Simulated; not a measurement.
# The hydrogen on a lattice site H_C in SiC (F-43m) at charge +3, part 2 of 2

How does the lattice of SiC (F-43m) respond to H_C at charge +3, and which states lie at the filling edge? The model is a cell of 54 host atoms with 1 C taken out and 1 H put in.

Plane-wave PAW DFT, r2SCAN; relaxation and single points of a defect supercell at fixed charge in a uniform background.

So far: Set-up; Geometry, r2SCAN.

## 3. Levels and charges at this geometry

Level of this step: plane-wave PAW DFT, r2SCAN; single point of a charged defect supercell on the structure relaxed with r2SCAN.

This run also reports how far each state near the gap is spread.

The input, qp3.point/input.yaml:

```yaml
crystal:
  checkpoint: "../qp3.relax.run"
  host: checkpoint
total_charge: 3
basis:
  ecutwfc: 500
  xc_grid: 2
hamiltonian:
  xc: r2scan
kpoints:
  mp_grid: { grid: [2, 2, 2], shift: [0.5, 0.5, 0.5] }
scf:
  occupations: { method: fixed }
  max_iter: 80
output:
  forces: true
  eigenvalues: true
  charged_corrections:
    epsilon: 7.01
    static_epsilon: 10.34
    defect_position: [0.416667, 0.416667, 0.416667]
  eigenstates: { localisation: true }
  populations: true
checkpoint:
  read: "../qp3.relax.run"
  write: "../qp3.point.run"
  compress: false
  write_wavefunctions: false
  write_every: 100000
```

The run is started by

```sh
> dft run input.yaml --threads 4 --pin off --max-ram 7536MiB --backend cpu --events-out ev --progress --plain --runs-dir out
```

Numbers of over 12 decimals in the logs are rounded to 6 here.

Output:

```text
[...]
crystal.checkpoint: the structure is that of <dir>, a `relax` run, at its step 11: its result, under r2scan at a charge of 3 e; 54 atoms read, 0 with a starting moment; crystal.structure_sha256 for this input is
[...]
Crystal: 54 atoms, lattice volume = 558.130 Å³
Basis set: ecut = 500 eV, 14163 PW (Γ), exchange–correlation on 144×144×144 points (8 copies of the dense FFT grid, shifted against one another)
Bands: 159, of which v1, the nominal top of the filled ones, is band 105 counted from 1 (104 counted from 0)
Symmetry: 1 space group operations
[...]
k-points: 4 of 8 (time reversal used)
[...]
SCF iter   1: F=—  HF=-23857.257174 eV  |F-HF|=—  |Δ(HF+E_count)|=         —  Δρ=1.28e-6  dr2=9.47e-9  dr2_τ=1.16e-10  ethr=1.43e-11  ⟨swp⟩=3.0  Hψ=1474  notcnv=0
[...]
SCF iter   2: F=-23857.257174 eV  HF=-23857.257174 eV  |F-HF|=3.56e-9  |Δ(HF+E_count)|=   5.16e-9  Δρ=8.55e-7  dr2=4.34e-9  dr2_τ=3.93e-11  ethr=4.51e-12  ⟨swp⟩=2.2  Hψ=1111  notcnv=0
SCF 1 converged in 2 iterations: F = -23857.257174 eV  dr2 = 4.34e-9
[...]
SCF converged after 2 iterations
Free energy (F): -23857.257174 eV
[...]
Internal energy: -23857.257174 eV  (E = F + TS)
E sigma→0 (E₀):  -23857.257174 eV
Fermi energy:    9.053414 eV
[...]
--- Forces (eV/Å), atoms counted from 1 ---
  atom   1  Si     0.00060940     0.00514454    -0.00293712
  atom   2  C     -0.00254041    -0.00076267    -0.00057076
  [... 7 atoms left out ...]
  atom  10  C      0.00742560     0.00170955    -0.00181971
  [... 5 atoms left out ...]
  atom  16  C      0.00551593    -0.00040165     0.00066409
  [... 9 atoms left out ...]
  atom  26  C     -0.00419808    -0.00114710     0.01093117
  atom  27  Si     0.00938873     0.00603675     0.00942969
  atom  28  H     -0.00931154    -0.00969577    -0.00516852
  atom  29  Si     0.00043468    -0.00204366    -0.00565007
  [... 2 atoms left out ...]
  atom  32  C     -0.00434455    -0.00052725     0.00428303
  atom  33  Si    -0.00172910    -0.00473955    -0.00190548
  atom  34  C      0.00753897     0.00216949     0.00628542
  [... 10 atoms left out ...]
  atom  45  Si    -0.00220986    -0.00362898    -0.00289715
  [... 9 atoms left out ...]
  max |Σ_I F_I| component: 1.76e-3 eV/Å
--- Charged-cell corrections in eV (Makov–Payne, q = +3.000 e, ε = 7.010 of the electrons, 10.340 with the ions) ---
[...]
E_corr1          = +3.242705  (monopole, q²α_M/2εL)
  F Makov-Payne    = n/a  (the rows are of the electrons' constant alone; dft place-levels tells what screens the charge)
[...]
--- Band table (eV) ---
[...]
[... further k-points left out ...]
--- Löwdin populations: 54 sites ---
  site symbol       q [e]
     0     Si      2.8558
     1      C      4.9965
  [... 7 atoms left out ...]
     9      C      4.9757
  [... 5 atoms left out ...]
    15      C      4.9766
  [... 9 atoms left out ...]
    25      C      4.9756
    26     Si      2.9080
    27      H      1.1619
    28     Si      2.8467
  [... 2 atoms left out ...]
    31      C      4.9765
    32     Si      2.8458
    33      C      4.9742
  [... 10 atoms left out ...]
    44     Si      2.8456
  [... 9 atoms left out ...]
  spilling = 0.010101 (of n_electrons = 210.000000)
```

Elapsed: 22 s, on 4 threads of Arm Neoverse V1, shared host; peak memory 2.3 GiB.

States next to the filling edge at the first k-point, on the run's own zero (eigenstates.tsv). The participation number counts the atoms that a state is spread over, of 54; bands count from 0.

```
spin  band  energy (eV)  occupation  participation  largest share on  share
both    99        8.378        2.00           38.3               C32   0.04
both   100        8.467        2.00           30.2               C54   0.06
both   101        8.536        2.00           36.6               C50   0.06
both   102        8.536        2.00           36.6               C18   0.05
both   103        9.053        2.00           30.4               C52   0.05
both   104        9.053        2.00           30.4               C38   0.05
both   105       11.030        0.00           13.6               H28   0.17
both   106       11.750        0.00           21.0              Si29   0.15
both   107       11.751        0.00           21.0              Si33   0.12
both   108       11.992        0.00           39.2              Si27   0.07
both   109       12.492        0.00           35.9              Si29   0.08
```

Under r2SCAN at the first k-point of a 2×2×2 shifted mesh, the highest filled state is spread over 30 of 54 atoms, and the lowest empty one, 1.98 eV above it, is spread over 14 of 54 atoms.

Löwdin populations of the atoms near the centre, and their excess over far atoms of the same element, which can also hold differences between inequivalent host sites (the log counts sites from 0):

```
atom  distance from the centre (Å)  electrons  excess
 H28                          0.24      1.162       -
Si27                          2.04      2.908   0.051
Si33                          2.16      2.846  -0.011
Si29                          2.17      2.847  -0.010
Si45                          2.18      2.846  -0.011
 C26                          3.07      4.976  -0.023
 C10                          3.07      4.976  -0.023
 C16                          3.07      4.977  -0.022
```

From the caveats of place-levels on the r2SCAN run of this state at a 2×2×2 shifted mesh, each cut to its opening words:

- charge +3: it parts from the run at its places by a charge that spreads by about 1.8 Å along one vector (1.3 Å or more is wide), by its potential at epsilon 7.01, taken [...]
- charge +3: its alignment with the host at atomic sites is doubtful: the mean over the far sites moves by -0.3889 eV from their farther parts to their nearer, more than [...]

## 4. Results

```json
{
  "charge": "+3",
  "total moment": "none, the run has no spin polarisation",
  "energy gained in the first finished relaxation of this state as set up": "4.17 eV, from the randomly displaced start",
  "largest displacement from the ideal sites": "0.28 Å",
  "neighbours of H28": "Si 1.81, Si 2.25, Si 2.26, Si 2.26, C 2.88, C 2.88, C 2.88 Å",
  "move of H28 off its site": "0.24 Å",
  "highest filled state at the first k-point": "spread over 30 of 54 atoms",
  "lowest empty state at the first k-point": "1.98 eV above it, spread over 14 of 54 atoms"
}
```

At charge +3 the cell relaxes by 4.17 eV from its start (a figure that depends in part on that start) in its first finished relaxation; after the last one (r2SCAN) atoms stand up to 0.28 Å from the ideal sites; at the first k-point the highest filled state is spread over 30 of 54 atoms and the lowest empty one lies 1.98 eV above it. place-levels (r2SCAN) holds charge +3 at 0 μB, and puts (+4/+3) at -0.02 eV (with band filling) and (+3/+1) at 0.43 eV above the valence top, with a gap of 1.71 eV. The energy fell by 4.175 eV from the randomly displaced start; against the sites as typed, Si45 ends farthest off, by 0.28 Å, once the mean shift is taken out. Against a neutral run at the same places, place-levels reads the difference in charge as wide (1.78 Å where it is widest against the cell, wide from 1.31 Å); the carrier so read can be that of either run. Keep in mind: r2SCAN makes the gap too small and tends to spread out bound carriers.

[Logs are printed without paths, hosts, clocks, repeated set-up lines and the standing remarks that a program may print on its own settings, such as how far it seeks lower states.]

[Hosts, paths, dates, database ids (printed as entryN), source tags and the programs' standing remarks are cut or masked in the printed files.]

[A defect's name tells the site on which it was built; relaxed atoms can leave that site.]

[For some hosts the program warned that the k-mesh of the response run may be too coarse for force constants and the static dielectric constant; such warnings are not shown here.]
